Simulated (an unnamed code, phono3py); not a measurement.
# Scattering channels in BaO (Fm-3m), one at a time, part 2 of 5

Wanted: the sensitivity of κ of BaO to the choices of the transport step.

Experimental results on record:
- thermal conductivity 2.3 W/m/K near room temperature (given in “Combining the AFLOW GIBBS and Elastic Libraries to efficiently and robustly screen thermo-mechanical properties of solids”, 2017, arXiv:1611.05714)
- thermal conductivity 2.3 W/m/K near room temperature (given in “Predicting the lattice thermal conductivity of solids by solving the Boltzmann transport equation: AFLOW - AAPL an automated, accurate and efficient framework”, 2017, arXiv:1611.05481)

phono3py 4.10.0; DFT LDA, scalar-relativistic, plane waves, PAW; phono3py on the unnamed code's force constants.

So far, κ at 300 K (W/m/K): step 2 (relaxation-time solution) 3.06; step 4 (isotopes none) 3.07; step 5 (q-mesh of the transport sums 5×5×5) 2.4.

The database entry behind the starting cell differs from later determinations by our own check (about 0.7 % short), so it need not match the best structure at ambient conditions.

## (6) Another q-mesh, third order supercell 3×3×3, supercell 6×6×6 (run 2)

The q-mesh of the transport sums changes, with the same scattering terms.

Contents of phono3py.yaml:

```yaml
phono3py:
  version: "4.10.0"
  frequency_unit_conversion_factor: 15.633302
  symmetry_tolerance: 1.00000e-05

physical_unit:
  atomic_mass: "AMU"
  length: "angstrom"

space_group:
  type: "Fm-3m"
  number: 225
  Hall_symbol: "-F 4 2 3"

primitive_matrix:
- [  1.000000000000000,  0.000000000000000,  0.000000000000000 ]
- [  0.000000000000000,  1.000000000000000,  0.000000000000000 ]
- [  0.000000000000000,  0.000000000000000,  1.000000000000000 ]

supercell_matrix:
- [   3,   0,   0 ]
- [   0,   3,   0 ]
- [   0,   0,   3 ]

# [primitive_cell block left out]
unit_cell:
  lattice:
  - [     0.000000000000000,     2.717009006600000,     2.717009006600000 ] # a
  - [     2.717009006600000,     0.000000000000000,     2.717009006600000 ] # b
  - [     2.717009006600000,     2.717009006600000,     0.000000000000000 ] # c
  points:
  - symbol: Ba # 1
    coordinates: [  0.000000000000000,  0.000000000000000,  0.000000000000000 ]
    mass: 137.327000
    reduced_to: 1
  - symbol: O # 2
    coordinates: [  0.500000000000000,  0.500000000000000,  0.500000000000000 ]
    mass: 15.999000
    reduced_to: 2

# [supercell block left out]
phonon_supercell_matrix:
- [   6,   0,   0 ]
- [   0,   6,   0 ]
- [   0,   0,   6 ]

# [phonon_primitive_cell block left out]
# [phonon_supercell block left out]
nac:
  born_effective_charge:
  - # 1 (Ba)
    - [  2.798532131320250,  0.000000000000000,  0.000000000000000 ]
    - [  0.000000000000000,  2.798532131320250,  0.000000000000000 ]
    - [  0.000000000000000,  0.000000000000000,  2.798532131320250 ]
  - # 2 (O)
    - [ -2.798532131320250,  0.000000000000000,  0.000000000000000 ]
    - [  0.000000000000000, -2.798532131320250,  0.000000000000000 ]
    - [  0.000000000000000,  0.000000000000000, -2.798532131320250 ]
  dielectric_constant:
    - [  4.270686854825586,  0.000000000000000,  0.000000000000000 ]
    - [  0.000000000000000,  4.270686854825586,  0.000000000000000 ]
    - [  0.000000000000000,  0.000000000000000,  4.270686854825586 ]
  unit_conversion_factor: 14.399645
```

The run is started by

```bash
phono3py phono3py.yaml --mesh 7 7 7 --br --isotope --ts 100 300 600
```

What it wrote:

```text
[banner, memory and clock lines left out]
Rust backend (phonors) using rayon (16 threads).
Running in phono3py.load mode.
Spglib version 2.8.0
----------------------------- General settings -----------------------------
Run mode: conductivity-RTA
HDF5 data compression filter: gzip
Crystal structure was read from "phono3py.yaml".
Supercell (dim): [3 3 3]
Phonon supercell (dim-fc2): [6 6 6]
Primitive matrix:
  [1. 0. 0.]
  [0. 1. 0.]
  [0. 0. 1.]
Spacegroup: Fm-3m (225)
Use -v option to watch primitive cell, unit cell, and supercell structures.
[...]
5.019   ( -30.476   10.985   -0.000)   32.396
   8.190   ( -29.418   19.943   -0.000)   35.541
=================== End of collection of collisions ===================
----------- Thermal conductivity (W/m-k) with tetrahedron method -----------
#  T(K)        xx         yy         zz         yz         xz         xy
  100.0       7.226      7.226      7.226      0.000      0.000     -0.000
  300.0       2.731      2.731      2.731      0.000      0.000     -0.000
  600.0       1.413      1.413      1.413      0.000      0.000     -0.000

Thermal conductivity related properties were written into
"kappa-m777.hdf5".
Summary of calculation was written in "phono3py.yaml".
```

Wall time 5.6 s (16 threads of Arm Neoverse N1, shared host); peak memory 0.28 GiB; 6.7 s of CPU time.

W/m/K. Kappa, by row:

```csv
T (K),xx,yy,zz,yz,xz,xy
100,7.226,7.226,7.226,0,0,0
300,2.731,2.731,2.731,0,0,0
600,1.413,1.413,1.413,0,0,0
```

κ at 300 K goes from 3.06 in the base run to 2.73 W/(m K).

## (7) Another q-mesh, third order supercell 3×3×3, supercell 6×6×6 (run 3)

The q-mesh of the transport sums changes, with the same scattering terms.

phono3py.yaml is that of step 6.

The run is started by

```bash
phono3py phono3py.yaml --mesh 11 11 11 --br --isotope --ts 100 300 600
```

What it wrote:

```text
[banner, memory and clock lines left out]
Rust backend (phonors) using rayon (16 threads).
Running in phono3py.load mode.
Spglib version 2.8.0
----------------------------- General settings -----------------------------
Run mode: conductivity-RTA
HDF5 data compression filter: gzip
Crystal structure was read from "phono3py.yaml".
Supercell (dim): [3 3 3]
Phonon supercell (dim-fc2): [6 6 6]
Primitive matrix:
  [1. 0. 0.]
  [0. 1. 0.]
  [0. 0. 1.]
Spacegroup: Fm-3m (225)
Use -v option to watch primitive cell, unit cell, and supercell structures.
[...]
4.803   ( -24.470   10.894   -0.000)   26.785
   8.031   ( -19.960   13.096   -0.000)   23.873
=================== End of collection of collisions ===================
----------- Thermal conductivity (W/m-k) with tetrahedron method -----------
#  T(K)        xx         yy         zz         yz         xz         xy
  100.0       8.033      8.033      8.033      0.000      0.000     -0.000
  300.0       2.880      2.880      2.880      0.000      0.000     -0.000
  600.0       1.483      1.483      1.483      0.000      0.000     -0.000

Thermal conductivity related properties were written into
"kappa-m111111.hdf5".
Summary of calculation was written in "phono3py.yaml".
```

It took 6.7 s on 16 threads; peak memory 0.28 GiB; 19 s of CPU time.

W/m/K. Kappa, by row:

```csv
T (K),xx,yy,zz,yz,xz,xy
100,8.033,8.033,8.033,0,0,0
300,2.88,2.88,2.88,0,0,0
600,1.483,1.483,1.483,0,0,0
```

κ at 300 K goes from 3.06 in the base run to 2.88 W/(m K).

## (8) Another q-mesh, third order supercell 3×3×3, supercell 6×6×6 (run 4)

The q-mesh of the transport sums changes, with the same scattering terms.

phono3py.yaml is that of step 7.

The run is started by

```bash
phono3py phono3py.yaml --mesh 13 13 13 --br --isotope --ts 100 300 600
```

What it wrote:

```text
[banner, memory and clock lines left out]
Rust backend (phonors) using rayon (16 threads).
Running in phono3py.load mode.
Spglib version 2.8.0
----------------------------- General settings -----------------------------
Run mode: conductivity-RTA
HDF5 data compression filter: gzip
Crystal structure was read from "phono3py.yaml".
Supercell (dim): [3 3 3]
Phonon supercell (dim-fc2): [6 6 6]
Primitive matrix:
  [1. 0. 0.]
  [0. 1. 0.]
  [0. 0. 1.]
Spacegroup: Fm-3m (225)
Use -v option to watch primitive cell, unit cell, and supercell structures.
[...]
4.871   (   0.000   -5.092  -20.260)   20.890
   8.002   (   0.000   10.648  -17.651)   20.614
=================== End of collection of collisions ===================
----------- Thermal conductivity (W/m-k) with tetrahedron method -----------
#  T(K)        xx         yy         zz         yz         xz         xy
  100.0       8.230      8.230      8.230      0.000      0.000     -0.000
  300.0       2.937      2.937      2.937      0.000      0.000     -0.000
  600.0       1.511      1.511      1.511      0.000      0.000     -0.000

Thermal conductivity related properties were written into
"kappa-m131313.hdf5".
Summary of calculation was written in "phono3py.yaml".
```

Run time: 8.3 s. Hardware: 16 threads; peak memory 0.28 GiB.

W/m/K. Kappa, by row:

| T (K) | xx | yy | zz | yz | xz | xy |
| --- | --- | --- | --- | --- | --- | --- |
| 100 | 8.23 | 8.23 | 8.23 | 0 | 0 | 0 |
| 300 | 2.937 | 2.937 | 2.937 | 0 | 0 | 0 |
| 600 | 1.511 | 1.511 | 1.511 | 0 | 0 | 0 |

κ at 300 K goes from 3.06 in the base run to 2.94 W/(m K).

## (9) Another q-mesh, third order supercell 3×3×3, supercell 6×6×6 (run 5)

The q-mesh of the transport sums changes, with the same scattering terms.

phono3py.yaml is that of step 8.

The run is started by

```bash
phono3py phono3py.yaml --mesh 23 23 23 --br --isotope --ts 100 300 600
```

What it wrote:

```text
[banner, memory and clock lines left out]
Rust backend (phonors) using rayon (16 threads).
Running in phono3py.load mode.
Spglib version 2.8.0
----------------------------- General settings -----------------------------
Run mode: conductivity-RTA
HDF5 data compression filter: gzip
Crystal structure was read from "phono3py.yaml".
Supercell (dim): [3 3 3]
Phonon supercell (dim-fc2): [6 6 6]
Primitive matrix:
  [1. 0. 0.]
  [0. 1. 0.]
  [0. 0. 1.]
Spacegroup: Fm-3m (225)
Use -v option to watch primitive cell, unit cell, and supercell structures.
[...]
4.705   (  -1.780   -7.056   -0.000)    7.277
   7.943   (  -9.850    6.341   -0.000)   11.715
=================== End of collection of collisions ===================
----------- Thermal conductivity (W/m-k) with tetrahedron method -----------
#  T(K)        xx         yy         zz         yz         xz         xy
  100.0       8.721      8.721      8.721      0.000      0.000     -0.000
  300.0       3.051      3.051      3.051      0.000      0.000     -0.000
  600.0       1.566      1.566      1.566      0.000      0.000     -0.000

Thermal conductivity related properties were written into
"kappa-m232323.hdf5".
Summary of calculation was written in "phono3py.yaml".
```

Elapsed: 71 s, on 16 threads; peak memory 0.28 GiB; 15 min of CPU time.

W/m/K. Kappa, by row:

| T (K) | xx | yy | zz | yz | xz | xy |
| --- | --- | --- | --- | --- | --- | --- |
| 100 | 8.721 | 8.721 | 8.721 | 0 | 0 | 0 |
| 300 | 3.051 | 3.051 | 3.051 | 0 | 0 | 0 |
| 600 | 1.566 | 1.566 | 1.566 | 0 | 0 | 0 |

κ at 300 K goes from 3.06 in the base run to 3.05 W/(m K).

## (10) Another q-mesh, third order supercell 3×3×3, supercell 6×6×6 (run 6)

The q-mesh of the transport sums changes, with the same scattering terms.

phono3py.yaml is that of step 9.

The run is started by

```bash
phono3py phono3py.yaml --mesh 29 29 29 --br --isotope --ts 100 300 600
```

What it wrote:

```text
[banner, memory and clock lines left out]
Rust backend (phonors) using rayon (16 threads).
Running in phono3py.load mode.
Spglib version 2.8.0
----------------------------- General settings -----------------------------
Run mode: conductivity-RTA
HDF5 data compression filter: gzip
Crystal structure was read from "phono3py.yaml".
Supercell (dim): [3 3 3]
Phonon supercell (dim-fc2): [6 6 6]
Primitive matrix:
  [1. 0. 0.]
  [0. 1. 0.]
  [0. 0. 1.]
Spacegroup: Fm-3m (225)
Use -v option to watch primitive cell, unit cell, and supercell structures.
[...]
4.725   (   0.000   -7.309  -10.290)   12.622
   7.933   (  -0.000    4.950   -7.926)    9.345
=================== End of collection of collisions ===================
----------- Thermal conductivity (W/m-k) with tetrahedron method -----------
#  T(K)        xx         yy         zz         yz         xz         xy
  100.0       8.681      8.681      8.681      0.000     -0.000     -0.000
  300.0       3.038      3.038      3.038      0.000     -0.000     -0.000
  600.0       1.560      1.560      1.560      0.000     -0.000     -0.000

Thermal conductivity related properties were written into
"kappa-m292929.hdf5".
Summary of calculation was written in "phono3py.yaml".
```

Run time: 4.3 min. Hardware: 16 threads; peak memory 0.28 GiB.

κ at 300 K goes from 3.06 in the base run to 3.04 W/(m K).

## (11) Another q-mesh, third order supercell 3×3×3, supercell 6×6×6 (run 7)

The q-mesh of the transport sums changes, with the same scattering terms.

phono3py.yaml is that of step 10.

The run is started by

```bash
phono3py phono3py.yaml --mesh 37 37 37 --br --isotope --ts 100 300 600
```

What it wrote:

```text
[banner, memory and clock lines left out]
Rust backend (phonors) using rayon (16 threads).
Running in phono3py.load mode.
Spglib version 2.8.0
----------------------------- General settings -----------------------------
Run mode: conductivity-RTA
HDF5 data compression filter: gzip
Crystal structure was read from "phono3py.yaml".
Supercell (dim): [3 3 3]
Phonon supercell (dim-fc2): [6 6 6]
Primitive matrix:
  [1. 0. 0.]
  [0. 1. 0.]
  [0. 0. 1.]
Spacegroup: Fm-3m (225)
Use -v option to watch primitive cell, unit cell, and supercell structures.
[...]
4.707   (   0.000   -7.665   -8.176)   11.207
   7.927   (  -0.000    3.896   -6.211)    7.332
=================== End of collection of collisions ===================
----------- Thermal conductivity (W/m-k) with tetrahedron method -----------
#  T(K)        xx         yy         zz         yz         xz         xy
  100.0       8.622      8.622      8.622      0.000      0.000     -0.000
  300.0       3.022      3.022      3.022      0.000      0.000     -0.000
  600.0       1.552      1.552      1.552      0.000      0.000     -0.000

Thermal conductivity related properties were written into
"kappa-m373737.hdf5".
Summary of calculation was written in "phono3py.yaml".
```

Wall time 18 min (16 threads); peak memory 0.28 GiB.

κ at 300 K goes from 3.06 in the base run to 3.02 W/(m K).

## (12) Mesh convergence

This step: DFT LDA, scalar-relativistic, plane waves, PAW (phono3py 4.10.0).

Series, by row:

```csv
mesh points along each axis,kappa at 100 K (W/m/K),kappa at 300 K (W/m/K),kappa at 600 K (W/m/K),seconds
5,6.338,2.4,1.242,5.51
7,7.226,2.731,1.413,5.56
11,8.033,2.88,1.483,6.66
13,8.23,2.937,1.511,8.27
19,8.76,3.064,1.573,27.7
23,8.721,3.051,1.566,71.03
29,8.681,3.038,1.56,257.2
37,8.622,3.022,1.552,1074
```

## (13) Boundary scattering, third order supercell 3×3×3, supercell 6×6×6

A boundary term v/L is added to each rate, a simple model of grains or a thin sample.

This step: DFT LDA, scalar-relativistic, plane waves, PAW; phono3py on the unnamed code's force constants (phono3py 4.10.0).

phono3py.yaml is that of step 11.

The run is started by

```bash
phono3py phono3py.yaml --mesh 19 19 19 --br --isotope --boundary-mfp 0.01 --ts 100 150 200 300 400 500 600 800
```

What it wrote:

```text
[banner, memory and clock lines left out]
Rust backend (phonors) using rayon (16 threads).
Running in phono3py.load mode.
Spglib version 2.8.0
----------------------------- General settings -----------------------------
Run mode: conductivity-RTA
HDF5 data compression filter: gzip
Crystal structure was read from "phono3py.yaml".
Supercell (dim): [3 3 3]
Phonon supercell (dim-fc2): [6 6 6]
Primitive matrix:
  [1. 0. 0.]
  [0. 1. 0.]
  [0. 0. 1.]
Spacegroup: Fm-3m (225)
Use -v option to watch primitive cell, unit cell, and supercell structures.
NAC parameters were read from "phono3py.yaml".
fc3 was read from "fc3.hdf5".
fc2 was read from "fc2.hdf5".
----------------------------- Force constants ------------------------------
Max drift of fc3: -0.00000000 (yyy) -0.00000000 (yyy) -0.00000000 (yyy)
Max drift of fc2: -0.00000000 (zz) -0.00000000 (zz)
--------------------------- Calculation settings ---------------------------
Non-analytical term correction (NAC): True
NAC unit conversion factor:  14.39964
BZ integration: Tetrahedron-method
Temperature:  100.0  150.0  200.0  300.0  400.0 ... 800.0
Cutoff frequency: 0.01
Mesh sampling: [ 19 19 19 ]
Generating grid system ... [ 19 19 19 ]
fc3-r2q-transformation over three atoms: True
--------------------------- Phonon calculations ----------------------------
  PRB 50, 13035(R) (1994), PRB 55, 10355 (1997)
  G-cutoff distance: 1.21, Number of G-points: 307, Lambda: 0.26
Running harmonic phonon calculations...
-------------------- Lattice thermal conductivity (RTA) --------------------
Running heat capacity calculations...
Running velocity calculations...
Running isotope scattering calculations with tetrahedron method...
======================= Grid point 0 (1/220) =======================
q-point: ( 0.00  0.00  0.00)
Boundary mean free path (micrometer): 0.01000
Mass variance parameters: 6.24e-05 3.36e-05
Number of triplets: 220
Frequency     group velocity (x, y, z)     |gv|
  -0.000   (   0.000    0.000    0.000)    0.000
  -0.000   (   0.000    0.000    0.000)    0.000
  -0.000   (   0.000    0.000    0.000)    0.000
   2.552   (   0.000    0.000    0.000)    0.000
   2.552   (   0.000    0.000    0.000)    0.000
   2.552   (   0.000    0.000    0.000)    0.000
======================= Grid point 1 (2/220) =======================
q-point: ( 0.05  0.00  0.00)
Boundary mean free path (micrometer): 0.01000
Mass variance parameters: 6.24e-05 3.36e-05
Number of triplets: 670
Frequency     group velocity (x, y, z)     |gv|
   0.424   ( -13.527   13.527   13.527)   23.429
   0.424   ( -13.527   13.527   13.527)   23.429
   0.769   ( -26.196   26.196   26.196)   45.372
   2.738   ( -12.508   12.508   12.508)   21.664
   2.738   ( -12.508   12.508   12.508)   21.664
  12.131   (   1.108   -1.108   -1.108)    1.919
[217 grid points left out]
======================= Grid point 1647 (220/220) =======================
q-point: (-0.26  0.47  0.21)
Boundary mean free path (micrometer): 0.01000
Mass variance parameters: 6.24e-05 3.36e-05
Number of triplets: 1810
Frequency     group velocity (x, y, z)     |gv|
   2.884   (  10.856    2.512    0.000)   11.143
   3.448   ( -10.128   12.445    0.000)   16.045
   3.515   (   1.726  -12.821   -0.000)   12.936
   4.697   ( -15.726   10.409   -0.000)   18.859
   4.714   (  -2.135   -6.668   -0.000)    7.002
   7.955   ( -11.872    7.667   -0.000)   14.132
=================== End of collection of collisions ===================
----------- Thermal conductivity (W/m-k) with tetrahedron method -----------
#  T(K)        xx         yy         zz         yz         xz         xy
  100.0       2.963      2.963      2.963      0.000     -0.000     -0.000
  150.0       2.714      2.714      2.714      0.000     -0.000     -0.000
  200.0       2.414      2.414      2.414      0.000     -0.000     -0.000
  300.0       1.915      1.915      1.915      0.000     -0.000     -0.000
  400.0       1.569      1.569      1.569      0.000     -0.000     -0.000
  500.0       1.324      1.324      1.324      0.000     -0.000     -0.000
  600.0       1.145      1.145      1.145      0.000     -0.000     -0.000
  800.0       0.902      0.902      0.902      0.000     -0.000     -0.000

Thermal conductivity related properties were written into
"kappa-m191919.hdf5".
Summary of calculation was written in "phono3py.yaml".
```

Run time: 28 s. Hardware: 16 threads; peak memory 0.28 GiB.

This step gave:

```yaml
kappa_at_300_k: 1.915 W/m/K
kappa_xx_yy_zz_at_300_k: 1.915, 1.915, 1.915 W/m/K
```

W/m/K. Kappa, by row:

```
T (K)      xx      yy      zz  yz  xz  xy
  100   2.963   2.963   2.963   0   0   0
  150   2.714   2.714   2.714   0   0   0
  200   2.414   2.414   2.414   0   0   0
  300   1.915   1.915   1.915   0   0   0
  400   1.569   1.569   1.569   0   0   0
  500   1.324   1.324   1.324   0   0   0
  600   1.145   1.145   1.145   0   0   0
  800  0.9018  0.9018  0.9018   0   0   0
```

κ at 300 K goes from 3.06 in the base run to 1.92 W/(m K).

## (14) Boundary scattering, third order supercell 3×3×3, supercell 6×6×6 (run 2)

A boundary term v/L is added to each rate, a simple model of grains or a thin sample.

phono3py.yaml is that of step 13.

The run is started by

```bash
phono3py phono3py.yaml --mesh 19 19 19 --br --isotope --boundary-mfp 100 --ts 100 150 200 300 400 500 600 800
```

What it wrote:

```text
[banner, memory and clock lines left out]
Rust backend (phonors) using rayon (16 threads).
Running in phono3py.load mode.
Spglib version 2.8.0
----------------------------- General settings -----------------------------
Run mode: conductivity-RTA
HDF5 data compression filter: gzip
Crystal structure was read from "phono3py.yaml".
Supercell (dim): [3 3 3]
Phonon supercell (dim-fc2): [6 6 6]
Primitive matrix:
  [1. 0. 0.]
  [0. 1. 0.]
  [0. 0. 1.]
Spacegroup: Fm-3m (225)
Use -v option to watch primitive cell, unit cell, and supercell structures.
[...]
----------- Thermal conductivity (W/m-k) with tetrahedron method -----------
#  T(K)        xx         yy         zz         yz         xz         xy
  100.0       8.740      8.740      8.740      0.000     -0.000     -0.000
  150.0       5.809      5.809      5.809      0.000     -0.000     -0.000
  200.0       4.456      4.456      4.456      0.000     -0.000     -0.000
[...]
600.0       1.573      1.573      1.573      0.000     -0.000     -0.000
  800.0       1.185      1.185      1.185      0.000     -0.000     -0.000

Thermal conductivity related properties were written into
"kappa-m191919.hdf5".
Summary of calculation was written in "phono3py.yaml".
```

Run time: 28 s. Hardware: 16 threads; peak memory 0.28 GiB.

This step gave:

| Quantity | Value |
| --- | --- |
| κ at 300 K | 3.063 W/m/K |
| κ xx, yy, zz at 300 K | 3.063, 3.063, 3.063 W/m/K |

κ at 300 K goes from 3.06 in the base run to 3.06 W/(m K).

(Continued in part 3 of 5.)

[Logs are printed without paths, hosts, clocks, repeated set-up lines and the standing remarks that a program may print on its own settings, such as how far it seeks lower states.]

[Hosts, paths, dates, database ids (printed as entryN), source tags and the programs' standing remarks are cut or masked in the printed files.]

[A step with changed settings may run another functional than the one named; its input shows which.]
